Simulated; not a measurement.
# Angle-resolved view of monolayer GeS, strain +2 %, part 2 of 3

Wanted: the bands by layer, the work function or ionisation potential, and valence spectra of monolayer GeS, strain +2 %.

DFT, PBEsol, plane-wave PAW, scalar-relativistic; PAW set soft_1.

So far, gap on the k-mesh (eV): step 2 (the crystal that the slab is cut from) 1.05.

## Step 4: Bands by layer

The main run: bands along the zone's path, the projected DOS and the planar potential.

The input, input.yaml:

```yaml
crystal:
  lattice:
    - [3.71892, 0.0, 0.0]
    - [0.0, 4.38498, 0.0]
    - [0.0, 0.0, 17.6810398]
  atoms:
    - { symbol: Ge, position: [0.75, 0.626684091, 0.570298479] }
    - { symbol: S, position: [0.25, 0.998715909, 0.560466664] }
    - { symbol: S, position: [0.75, 0.498715909, 0.439533336] }
    - { symbol: Ge, position: [0.25, 0.126684091, 0.429701521] }
kpoints:
  mp_grid: { grid: [8, 6, 1] }
scf:
  occupations: { method: fermi_dirac, width: 0.02 }
  n_extra_bands: 8
hamiltonian:
  xc: pbesol
  pseudopotentials: { kind: paw, paw: { folder: soft_1 }, xc_functional: pbe }
output:
  forces: true
  write_potential: true
  volumetric_format: []
  dos:
    projected: true
    de: 0.05
    e_range: [-30, 12]
    method: { smearing: { sigma: 0.12, scheme: gaussian } }
  eigenstates:
    kpoints:
      - [0.5, 0.0, 0.0]
      - [0.45833333, 0.0, 0.0]
      - [0.41666667, 0.0, 0.0]
      - [0.375, 0.0, 0.0]
      - [0.33333333, 0.0, 0.0]
      - [0.29166667, 0.0, 0.0]
      # [... 40 more points ...]
      - [0.5, 0.08333333, 0.0]
      - [0.5, 0.04166667, 0.0]
    e_range: [-8.0, 6.0]
    unfold:
      supercell_matrix: [[1, 0, 0], [0, 1, 0], [0, 0, 1]]
      layers:
        axis: 3
        edges: [0.20347, 0.432159, 0.466065, 0.533935, 0.56784, 0.796529]
```

Command:

```bash
$ dft run input.yaml --threads 4 --pin off --max-ram 11264MiB --backend cpu --events-out ev --progress --plain --runs-dir out
```

Numbers of over 12 decimals in the logs are rounded to 6 here.

The program printed:

```text
[...]
Crystal: 4 atoms, lattice volume = 288.332 Å³
Basis set: ecut = 420 eV, 5653 PW (Γ), exchange–correlation on 50×60×240 points (8 copies of the dense FFT grid, shifted against one another)
Bands: 28, of which v1, the nominal top of the filled ones, is band 20 counted from 1 (19 counted from 0)
Symmetry: 4 space group operations
[...]
k-points: 20 of 48 (time reversal used)
[...]
SCF iter   1: F=—  HF=-10278.054484 eV  |F-HF|=—  |Δ(HF+E_count)|=         —  Δρ=1.90e-2  dr2=1.60e0  ethr=3.10e-3  ⟨swp⟩=9.3  Hψ=3272  notcnv=0
[...]
SCF iter   8: F=-10277.627662 eV  HF=-10277.627662 eV  |F-HF|=2.99e-8  |Δ(HF+E_count)|=   2.93e-7  Δρ=3.62e-6  dr2=4.32e-8  ethr=2.50e-10  ⟨swp⟩=17.2  Hψ=4844  notcnv=0
SCF 1 converged in 8 iterations: F = -10277.627662 eV  dr2 = 4.32e-8
[...]
SCF converged after 8 iterations
Free energy (F): -10277.627662 eV
[...]
Internal energy: -10277.627662 eV  (E = F + TS)
E sigma→0 (E₀):  -10277.627662 eV
Fermi energy:    -0.795296 eV
[...]
--- Forces (eV/Å), atoms counted from 1 ---
  atom   1  Ge     0.00000000    -0.00238521     0.01584748
  atom   2  S      0.00000000     0.00238921     0.01969266
  atom   3  S      0.00000000     0.00238921    -0.01969266
  atom   4  Ge     0.00000000    -0.00238521    -0.01584748
  max |Σ_I F_I| component: 7.99e-6 eV/Å
--- Band table (eV; the first three rows and the last of 20) ---
  k-point 0: bands = [... 16 lower, -4.6869, -3.2116, -3.0774, -1.6594, 0.3733, 1.0675, 1.7876, 2.6919, ... 4 higher]
  k-point 1: bands = [... 16 lower, -4.5550, -3.2311, -2.5257, -1.9997, 0.6336, 1.2169, 1.2582, 2.3017, ... 4 higher]
  k-point 2: bands = [... 16 lower, -3.8913, -3.3720, -2.5357, -1.6889, 0.3032, 1.0789, 1.5175, 1.8345, ... 4 higher]
  k-point 19: bands = [... 16 lower, -5.2146, -5.2146, -2.7828, -2.7828, 2.0600, 2.0600, 3.1276, 3.1276, ... 4 higher]
```

Wall time 28 s (4 threads of Intel Xeon at 2.50GHz (Skylake/Cascade Lake), shared host); peak memory 0.69 GiB; 76 s of CPU time.

Numbers from this step:

```
free energy                                                         : -10277.6277 eV
Fermi energy                                                        : -0.7953 eV
gap on the k-mesh                                                   : 1.734 eV
share of occupied states in no projected shell                      : 0.0043 of the occupied states in the window
ionisation potential, upper face                                    : 5.156 eV
upper vacuum level less the lowest empty level (Kohn–Sham affinity) : 3.442 eV
ionisation potential, lower face                                    : 5.156 eV
gap on the path                                                     : 1.714 eV
```

A(k,E), total over k along the path and E. Zero: valence-band maximum.

Ten even steps from '0' (0.0 eV⁻¹) to '9' (5.9 eV⁻¹), each cell a mean:
```
412143200221026865325653125954
043424322102464410431112510140
535202223553410004200000042015
130252001244113651000000003100
532201222101232000000000000455
000000000000000000000000000000
000000000000000000000000000000
000000000000000000000000000000
000023222311222341000000000000
145410000033123215400000000221
420123211200110000155544565324
000002354322320000000000000000
652221000000268743100000000156
012200000035433552451000016510
642123344532210032005301540155
013553222331000004200354115410
000002322000000000341345641000
000000120000000000013210000000
000002212200000000000000000000
000010000120000000000000000000
000200000001000000000000000000
001000000000200000000000000000
```
Columns: k along the path (Å⁻¹) from 0 to 3.12 (not evenly spaced); rows upwards: E (eV) from -6.84 to 4.11.

A(k,E), top over k along the path and E. Zero: valence-band maximum.

Values in eV⁻¹, 12 rows by 16 columns, each cell a mean:
```
0.49 0.39 0.44 0.38 0.23 0.24 0.32 0.86 0.95 0.59 0.57 0.70 0.57 0.43 0.87 0.63
0.50 0.57 0.39 0.22 0.30 0.64 0.56 0.27 0.27 0.38 0.03 0.02 0.02 0.33 0.17 0.44
0.46 0.24 0.23 0.33 0.33 0.18 0.23 0.33 0.34 0.02 0.01 0.01 0.01 0.01 0.32 0.51
0.02 0.02 0.01 0.02 0.02 0.01 0.02 0.02 0.01 0.01 0.01 0.01 0.01 0.01 0.01 0.02
0.02 0.08 0.30 0.34 0.34 0.27 0.24 0.25 0.38 0.19 0.01 0.01 0.01 0.01 0.02 0.02
0.57 0.53 0.32 0.22 0.18 0.35 0.33 0.24 0.08 0.38 0.58 0.56 0.56 0.66 0.60 0.53
0.39 0.24 0.27 0.30 0.39 0.24 0.32 0.50 0.37 0.14 0.05 0.04 0.04 0.04 0.06 0.39
0.34 0.21 0.19 0.18 0.22 0.37 0.46 0.52 0.67 0.49 0.54 0.11 0.04 0.47 0.55 0.37
0.20 0.42 0.46 0.47 0.49 0.38 0.19 0.01 0.02 0.36 0.07 0.46 0.54 0.36 0.40 0.22
0.01 0.01 0.03 0.29 0.21 0.02 0.01 0.00 0.00 0.03 0.35 0.39 0.39 0.14 0.01 0.01
0.00 0.01 0.24 0.10 0.13 0.26 0.01 0.00 0.00 0.00 0.01 0.01 0.01 0.01 0.00 0.00
0.00 0.20 0.06 0.00 0.00 0.05 0.23 0.01 0.00 0.00 0.00 0.00 0.00 0.00 0.00 0.00
```
Columns: k along the path (Å⁻¹) from 0 to 3.12 (not evenly spaced); rows upwards: E (eV) from -6.84 to 4.11.

A(k,E), middle over k along the path and E. Zero: valence-band maximum.

Ten even steps from '_' (0.00 eV⁻¹) to '@' (1.05 eV⁻¹), each cell a mean:
```
--....__====--____----..__::++**++--::::**##**==..::++##==--
__--..--::==--::::..__::==++----____++==......--##::__..--__
==::++::..::----==****----..______++::____________**--__..==
..::__::++::__......====....::==++..________________==::____
==::::::__....::..____..::::..________________________++++==
____________________________________________________________
____________________________________________________________
____________________________________________________________
________::----::----....::----====..________________________
..==++==..__________----..::==--..==--________________::::..
==::____......__....____....________..======++==++++==::::==
__________....--::::::::::::________________________________
%%**::::..____________..==%%@@%%**==::________________..##%%
__..==--..________..++##++++**####--**##::________::####::__
@@##--..--==++++**##==--==..____==--____**--__..**==..::%%@@
__..**%%##==------====::__________++--____--++==....####::__
________..--==----..________________==++::==++##%%##::______
______________::______________________::==--....____________
__________::::..::..________________________________________
________..________..::______________________________________
______::______________..____________________________________
____..__________________::__________________________________
```
Columns: k along the path (Å⁻¹) from 0 to 3.12 (not evenly spaced); rows upwards: E (eV) from -6.84 to 4.11.

Peaks of A(k,E) at the labelled points: for each region the eleven nearest the zero at most, each over 6 % of that point's highest, and the highest may be left out; weight and spread sum the levels within three half widths or 0.3 eV, so near peaks share levels. Peaks of the spectral function, the first 40 of 75 rows:

| point | weight on | E (eV) | A (1/eV) | weight near the peak | rms spread of levels (eV) |
| --- | --- | --- | --- | --- | --- |
| X | total | -3.16 | 12.33 | 2 | 0 |
| X | total | -2.18 | 12.33 | 2 | 0 |
| X | total | -0.9 | 12.42 | 2 | 0 |
| X | total | 2 | 12.35 | 2 | 0 |
| X | total | 2.84 | 12.8 | 2 | 0 |
| X | total | 4.06 | 12.64 | 2 | 0 |
| X | top | -3.16 | 2.547 | 0.413 | 0 |
| X | top | -2.18 | 2.728 | 0.442 | 0 |
| X | top | -0.9 | 3.526 | 0.568 | 0 |
| X | top | 2 | 3.318 | 0.537 | 0 |
| X | top | 2.84 | 3.245 | 0.507 | 0 |
| X | top | 4.06 | 3.848 | 0.609 | 0 |
| X | middle | -3.16 | 3.523 | 0.572 | 0 |
| X | middle | -2.18 | 2.954 | 0.479 | 0 |
| X | middle | -0.9 | 2.391 | 0.385 | 0 |
| X | middle | 2 | 1.771 | 0.287 | 0 |
| X | middle | 2.84 | 1.929 | 0.302 | 0 |
| X | middle | 4.06 | 1.74 | 0.275 | 0 |
| Γ | total | -4.06 | 6.253 | 1 | 0 |
| Γ | total | -3.44 | 6.522 | 1 | 0 |
| Γ | total | -3.04 | 6.325 | 1 | 0 |
| Γ | total | -1.56 | 7.098 | 2 | 0.067 |
| Γ | total | -1.42 | 7.136 | 2 | 0.067 |
| Γ | total | 0 | 6.352 | 1 | 0 |
| Γ | total | 2.02 | 6.241 | 1 | 0 |
| Γ | total | 2.72 | 6.431 | 1 | 0 |
| Γ | total | 3.44 | 6.427 | 1 | 0 |
| Γ | top | -4.06 | 1.926 | 0.309 | 0 |
| Γ | top | -3.44 | 1.225 | 0.187 | 0 |
| Γ | top | -3.04 | 1.097 | 0.173 | 0 |
| Γ | top | -1.56 | 1.639 | 0.495 | 0.067 |
| Γ | top | -1.42 | 1.886 | 0.495 | 0.067 |
| Γ | top | 0 | 2.157 | 0.34 | 0 |
| Γ | top | 2.02 | 2.038 | 0.328 | 0 |
| Γ | top | 2.72 | 1.252 | 0.194 | 0 |
| Γ | top | 3.44 | 1.565 | 0.244 | 0 |
| Γ | middle | -4.06 | 1.409 | 0.225 | 0 |
| Γ | middle | -3.44 | 1.706 | 0.263 | 0 |
| Γ | middle | -3.04 | 1.449 | 0.229 | 0 |
| Γ | middle | -1.56 | 0.761 | 0.206 | 0.067 |

The DOS has structure finer than the step of the table below, so its rows give means over 1 eV, whole bins alone (the curve runs from -26.0 to 5.34 eV). Peaks (eV: height): total -24.1: 82.4; S 3p -3.6: 3.24, -3.1: 2.49, -2.5: 3.73, -0.4: 2.42; Ge 4p 2.7: 3.29, 3.3: 2.71, 3.7: 2.79, 4.0: 2.94; Ge 4s -13.5: 0.368, -7.8: 3.05, -0.9: 0.824; S 3s -13.5: 1.09, -13.0: 1.41, -12.2: 3.48, 2.6: 0.424.

Table of DOS by E, zero at the valence-band maximum; means over each step; values in states/eV/cell:

| E (eV) | total | S 3p | Ge 4p | Ge 4s | S 3s | Ge 3d |
| --- | --- | --- | --- | --- | --- | --- |
| -25 | 9.9e-5 | 0 | 0 | 0 | 0 | 9.9e-5 |
| -24 | 20.0 | 0.0150 | 0.00136 | 9.8e-5 | 0.00687 | 20.0 |
| -23 | 0 | 0 | 0 | 0 | 0 | 0 |
| -22 | 0 | 0 | 0 | 0 | 0 | 0 |
| -21 | 0 | 0 | 0 | 0 | 0 | 0 |
| -20 | 0 | 0 | 0 | 0 | 0 | 0 |
| -19 | 0 | 0 | 0 | 0 | 0 | 0 |
| -18 | 0 | 0 | 0 | 0 | 0 | 0 |
| -17 | 0 | 0 | 0 | 0 | 0 | 0 |
| -16 | 0 | 0 | 0 | 0 | 0 | 0 |
| -15 | 0 | 0 | 0 | 0 | 0 | 0 |
| -14 | 0.534 | 0.0128 | 0.0728 | 0.131 | 0.316 | 2.0e-4 |
| -13 | 1.56 | 0.0372 | 0.270 | 0.218 | 1.03 | 0.00219 |
| -12 | 1.91 | 0.0164 | 0.283 | 0.0982 | 1.50 | 0.00481 |
| -11 | 0 | 0 | 0 | 0 | 0 | 0 |
| -10 | 0 | 0 | 0 | 0 | 0 | 0 |
| -9 | 0 | 5.4e-6 | 0 | 1.1e-5 | 0 | 0 |
| -8 | 2.10 | 0.608 | 0.0651 | 1.31 | 0.106 | 7.5e-4 |
| -7 | 1.27 | 0.369 | 0.0556 | 0.660 | 0.176 | 7.3e-4 |
| -6 | 0.493 | 0.138 | 0.0198 | 0.223 | 0.110 | 2.7e-4 |
| -5 | 0.386 | 0.178 | 0.0916 | 0.0702 | 0.0433 | 2.4e-4 |
| -4 | 2.42 | 1.47 | 0.752 | 0.132 | 0.0373 | 0.00259 |
| -3 | 2.71 | 1.81 | 0.737 | 0.0885 | 0.0450 | 0.00317 |
| -2 | 2.62 | 2.03 | 0.479 | 0.0457 | 0.0367 | 0.00337 |
| -1 | 2.75 | 1.42 | 0.751 | 0.504 | 0.0226 | 0.00103 |
| 0 | 1.26 | 0.717 | 0.281 | 0.222 | 0.0153 | 7.3e-4 |
| 1 | 0.00119 | 1.5e-4 | 8.2e-4 | 5.4e-6 | 1.4e-4 | 0 |
| 2 | 1.32 | 0.181 | 0.901 | 0.0321 | 0.125 | 3.4e-4 |
| 3 | 3.48 | 0.661 | 2.20 | 0.0902 | 0.208 | 9.0e-4 |
| 4 | 3.53 | 0.838 | 2.20 | 0.0560 | 0.0976 | 9.1e-4 |

Simulated valence spectra by photon energy, shown to 13 eV, since a deeper line would dwarf them at some energies; the 100 % can be that line's tail at the edge; this run's widths, added to any smearing of the DOS itself: Gaussian 0.2 eV, Lorentzian 0.1 eV. The intensity by binding energy, zero at the valence-band maximum; values in % of the maximum within 13 eV:

| binding energy (eV) | 21.2 eV | 150 eV | 1486.7 eV | 8047.8 eV |
| --- | --- | --- | --- | --- |
| -1 | 0.753 | 0.879 | 0.394 | 0.298 |
| 0 | 17.7 | 19.1 | 8.47 | 7.08 |
| 1 | 66.6 | 66.1 | 35.6 | 31.2 |
| 2 | 70.9 | 71.2 | 20.4 | 6.50 |
| 3 | 70.7 | 66.5 | 24.8 | 11.4 |
| 4 | 45.5 | 41.8 | 17.6 | 9.69 |
| 5 | 4.29 | 7.35 | 5.37 | 5.72 |
| 6 | 4.65 | 11.7 | 10.2 | 12.5 |
| 7 | 10.8 | 25.4 | 22.8 | 29.7 |
| 8 | 20.0 | 44.0 | 42.1 | 61.0 |
| 9 | 0.408 | 1.17 | 0.863 | 1.03 |
| 10 | 0.175 | 0.875 | 0.572 | 0.540 |
| 11 | 0.110 | 1.35 | 1.03 | 0.891 |
| 12 | - | 53.4 | 53.1 | 46.2 |

Maxima picked by a test of local sharpness, so broad peaks and shoulders can be missing; peaks within 0.45 eV of a curve's cut are left out. Valence peaks, by row, the first 40 of 52 rows:

| photon energy (eV) | binding energy (eV) | height (% of the maximum within 13 eV) | main shell | its share (%) |
| --- | --- | --- | --- | --- |
| 21.2 | 7.786 | 33.04 | S 3p | 92.84 |
| 21.2 | 6.736 | 11.29 | S 3p | 89.06 |
| 21.2 | 6.186 | 5.21 | S 3p | 92.84 |
| 21.2 | 5.686 | 6.685 | S 3p | 86.17 |
| 21.2 | 4.086 | 50.93 | S 3p | 72.85 |
| 21.2 | 3.536 | 98 | S 3p | 76.15 |
| 21.2 | 3.086 | 76.1 | S 3p | 77.22 |
| 21.2 | 2.386 | 100 | S 3p | 82.82 |
| 21.2 | 0.8859 | 70.11 | S 3p | 73 |
| 21.2 | 0.3859 | 65.8 | S 3p | 76.14 |
| 150 | 24.04 | 9526 | Ge 3d | 99.98 |
| 150 | 13.44 | 33.59 | S 3s | 79.74 |
| 150 | 12.94 | 44.59 | S 3s | 83.89 |
| 150 | 12.24 | 100 | S 3s | 91.69 |
| 150 | 7.786 | 72.97 | S 3p | 45.11 |
| 150 | 6.786 | 26.09 | S 3p | 41.54 |
| 150 | 6.186 | 13.43 | S 3p | 38.65 |
| 150 | 5.686 | 15.27 | S 3p | 40.49 |
| 150 | 4.086 | 46.56 | S 3p | 85.5 |
| 150 | 3.536 | 90.76 | S 3p | 88.23 |
| 150 | 3.086 | 71.6 | S 3p | 88.07 |
| 150 | 2.386 | 97.64 | S 3p | 91.01 |
| 150 | 0.8859 | 70.07 | S 3p | 78.36 |
| 150 | 0.3859 | 67.24 | S 3p | 79.95 |
| 1487 | 24.04 | 2222 | Ge 3d | 99.96 |
| 1487 | 13.44 | 35.35 | S 3s | 73.8 |
| 1487 | 12.94 | 45.93 | S 3s | 79.29 |
| 1487 | 12.24 | 100 | S 3s | 89.28 |
| 1487 | 7.786 | 69.92 | Ge 4s | 79.4 |
| 1487 | 6.786 | 23.12 | Ge 4s | 60.19 |
| 1487 | 6.186 | 11.84 | Ge 4s | 55.96 |
| 1487 | 5.686 | 13.09 | Ge 4s | 51.45 |
| 1487 | 4.136 | 19.67 | S 3p | 40.9 |
| 1487 | 3.586 | 34.87 | S 3p | 45.96 |
| 1487 | 3.086 | 26.92 | S 3p | 47.39 |
| 1487 | 2.436 | 32.02 | S 3p | 55.53 |
| 1487 | 0.8859 | 38.16 | Ge 4s | 42.05 |
| 1487 | 0.4359 | 34.58 | Ge 4s | 40.34 |
| 8048 | 24.04 | 154.3 | Ge 3d | 99.65 |
| 8048 | 13.44 | 34.75 | S 3s | 65.59 |

From the valence-band maximum. The planar mean, electrostatic potential by z:

| z (Å) | planar mean, electrostatic potential (eV) |
| --- | --- |
| 0.0 | 5.16 |
| 0.5 | 5.16 |
| 1.0 | 5.16 |
| 1.5 | 5.16 |
| 2.0 | 5.16 |
| 2.5 | 5.16 |
| 3.0 | 5.16 |
| 3.5 | 5.16 |
| 4.0 | 5.16 |
| 4.5 | 5.15 |
| 5.0 | 5.14 |
| 5.5 | 5.07 |
| 6.0 | 4.78 |
| 6.5 | 3.50 |
| 7.0 | -1.48 |
| 7.5 | -7.46 |
| 8.0 | -7.21 |
| 8.5 | -0.468 |
| 9.0 | 1.36 |
| 9.5 | -5.41 |
| 10.0 | -8.05 |
| 10.5 | -4.10 |
| 11.0 | 2.27 |
| 11.5 | 4.52 |
| 12.0 | 5.01 |
| 12.5 | 5.12 |
| 13.0 | 5.15 |
| 13.5 | 5.15 |
| 14.0 | 5.16 |
| 14.5 | 5.16 |
| 15.0 | 5.16 |
| 15.5 | 5.16 |
| 16.0 | 5.16 |
| 16.5 | 5.16 |
| 17.0 | 5.16 |
| 17.5 | 5.16 |

The intensity has structure finer than the step of the table below, so its rows give means over 1 eV, whole bins alone (the curve runs from -26.0 to 1.44 eV). Peaks (eV: height): Ge K-beta valence -12.6: 33.5, -3.2: 100.0; Ge K-beta valence, E along x -12.5: 36.8, -3.3: 107; Ge K-beta valence, E along y -12.7: 31.7, -3.2: 98.4; Ge K-beta valence, E along z -12.6: 32.3, -0.9: 122; Ge L3-N1 -13.3: 16.9, -7.7: 99.6, -0.8: 36.7.

Shapes are the site's partial DOS without matrix elements, which overweights lines from ligand s bands. Intensity against emission energy less the core level's binding energy, zero at the valence-band maximum; means over each step; 7 of 10 lines; values in % of the unpolarised maximum:

| emission energy less the core level's binding energy (eV) | Ge K-beta valence | Ge K-beta valence, E along x | Ge K-beta valence, E along y | Ge K-beta valence, E along z | Ge L3-N1 | S K-beta | S K-beta, E along x |
| --- | --- | --- | --- | --- | --- | --- | --- |
| -25 | 0.687 | 0.676 | 0.674 | 0.710 | 0.153 | 0.194 | 0.192 |
| -24 | 0.802 | 0.797 | 0.785 | 0.824 | 0.178 | 0.581 | 0.571 |
| -23 | 0.871 | 0.859 | 0.855 | 0.900 | 0.200 | 0.193 | 0.189 |
| -22 | 0.979 | 0.961 | 0.961 | 1.01 | 0.232 | 0.142 | 0.140 |
| -21 | 1.14 | 1.12 | 1.12 | 1.18 | 0.274 | 0.148 | 0.146 |
| -20 | 1.37 | 1.35 | 1.34 | 1.42 | 0.331 | 0.163 | 0.161 |
| -19 | 1.70 | 1.68 | 1.66 | 1.76 | 0.412 | 0.185 | 0.183 |
| -18 | 2.21 | 2.19 | 2.14 | 2.28 | 0.536 | 0.214 | 0.211 |
| -17 | 3.05 | 3.02 | 2.95 | 3.17 | 0.747 | 0.254 | 0.250 |
| -16 | 4.69 | 4.62 | 4.51 | 4.94 | 1.19 | 0.313 | 0.307 |
| -15 | 8.61 | 8.33 | 8.22 | 9.28 | 2.71 | 0.437 | 0.414 |
| -14 | 18.4 | 17.9 | 17.7 | 19.6 | 11.0 | 1.08 | 0.923 |
| -13 | 30.7 | 32.4 | 29.5 | 30.2 | 16.4 | 1.95 | 1.83 |
| -12 | 28.1 | 31.6 | 25.8 | 27.1 | 9.79 | 1.44 | 1.33 |
| -11 | 14.8 | 16.4 | 13.6 | 14.2 | 4.22 | 1.07 | 1.09 |
| -10 | 9.64 | 10.3 | 9.39 | 9.21 | 5.61 | 1.62 | 1.72 |
| -9 | 10.0 | 10.5 | 10.3 | 9.25 | 16.5 | 4.16 | 4.68 |
| -8 | 14.2 | 15.0 | 15.1 | 12.6 | 76.1 | 22.9 | 25.2 |
| -7 | 18.2 | 19.1 | 19.4 | 16.1 | 61.5 | 20.0 | 21.4 |
| -6 | 24.9 | 26.8 | 27.0 | 21.1 | 26.7 | 12.0 | 11.6 |
| -5 | 47.0 | 53.7 | 50.9 | 36.6 | 14.0 | 20.2 | 22.6 |
| -4 | 84.2 | 93.9 | 86.0 | 72.6 | 12.6 | 63.8 | 69.1 |
| -3 | 98.2 | 104 | 97.3 | 93.7 | 11.4 | 88.9 | 83.6 |
| -2 | 87.8 | 77.8 | 89.1 | 96.5 | 12.4 | 84.7 | 82.1 |
| -1 | 81.1 | 44.4 | 81.4 | 118 | 31.5 | 66.2 | 63.7 |
| 0 | 54.0 | 23.0 | 51.2 | 87.8 | 19.6 | 35.9 | 22.4 |

[end of part 2 of 3]

[Logs are printed without paths, hosts, clocks, repeated set-up lines and the standing remarks that a program may print on its own settings, such as how far it seeks lower states.]

[Hosts, paths, dates, database ids (printed as entryN), source tags and the programs' standing remarks are cut or masked in the printed files.]

[Maps of the electrostatic potential energy from the program leave out the sawtooth potential of an applied field or a dipole correction, so their vacuum need not be flat; work functions include it.]
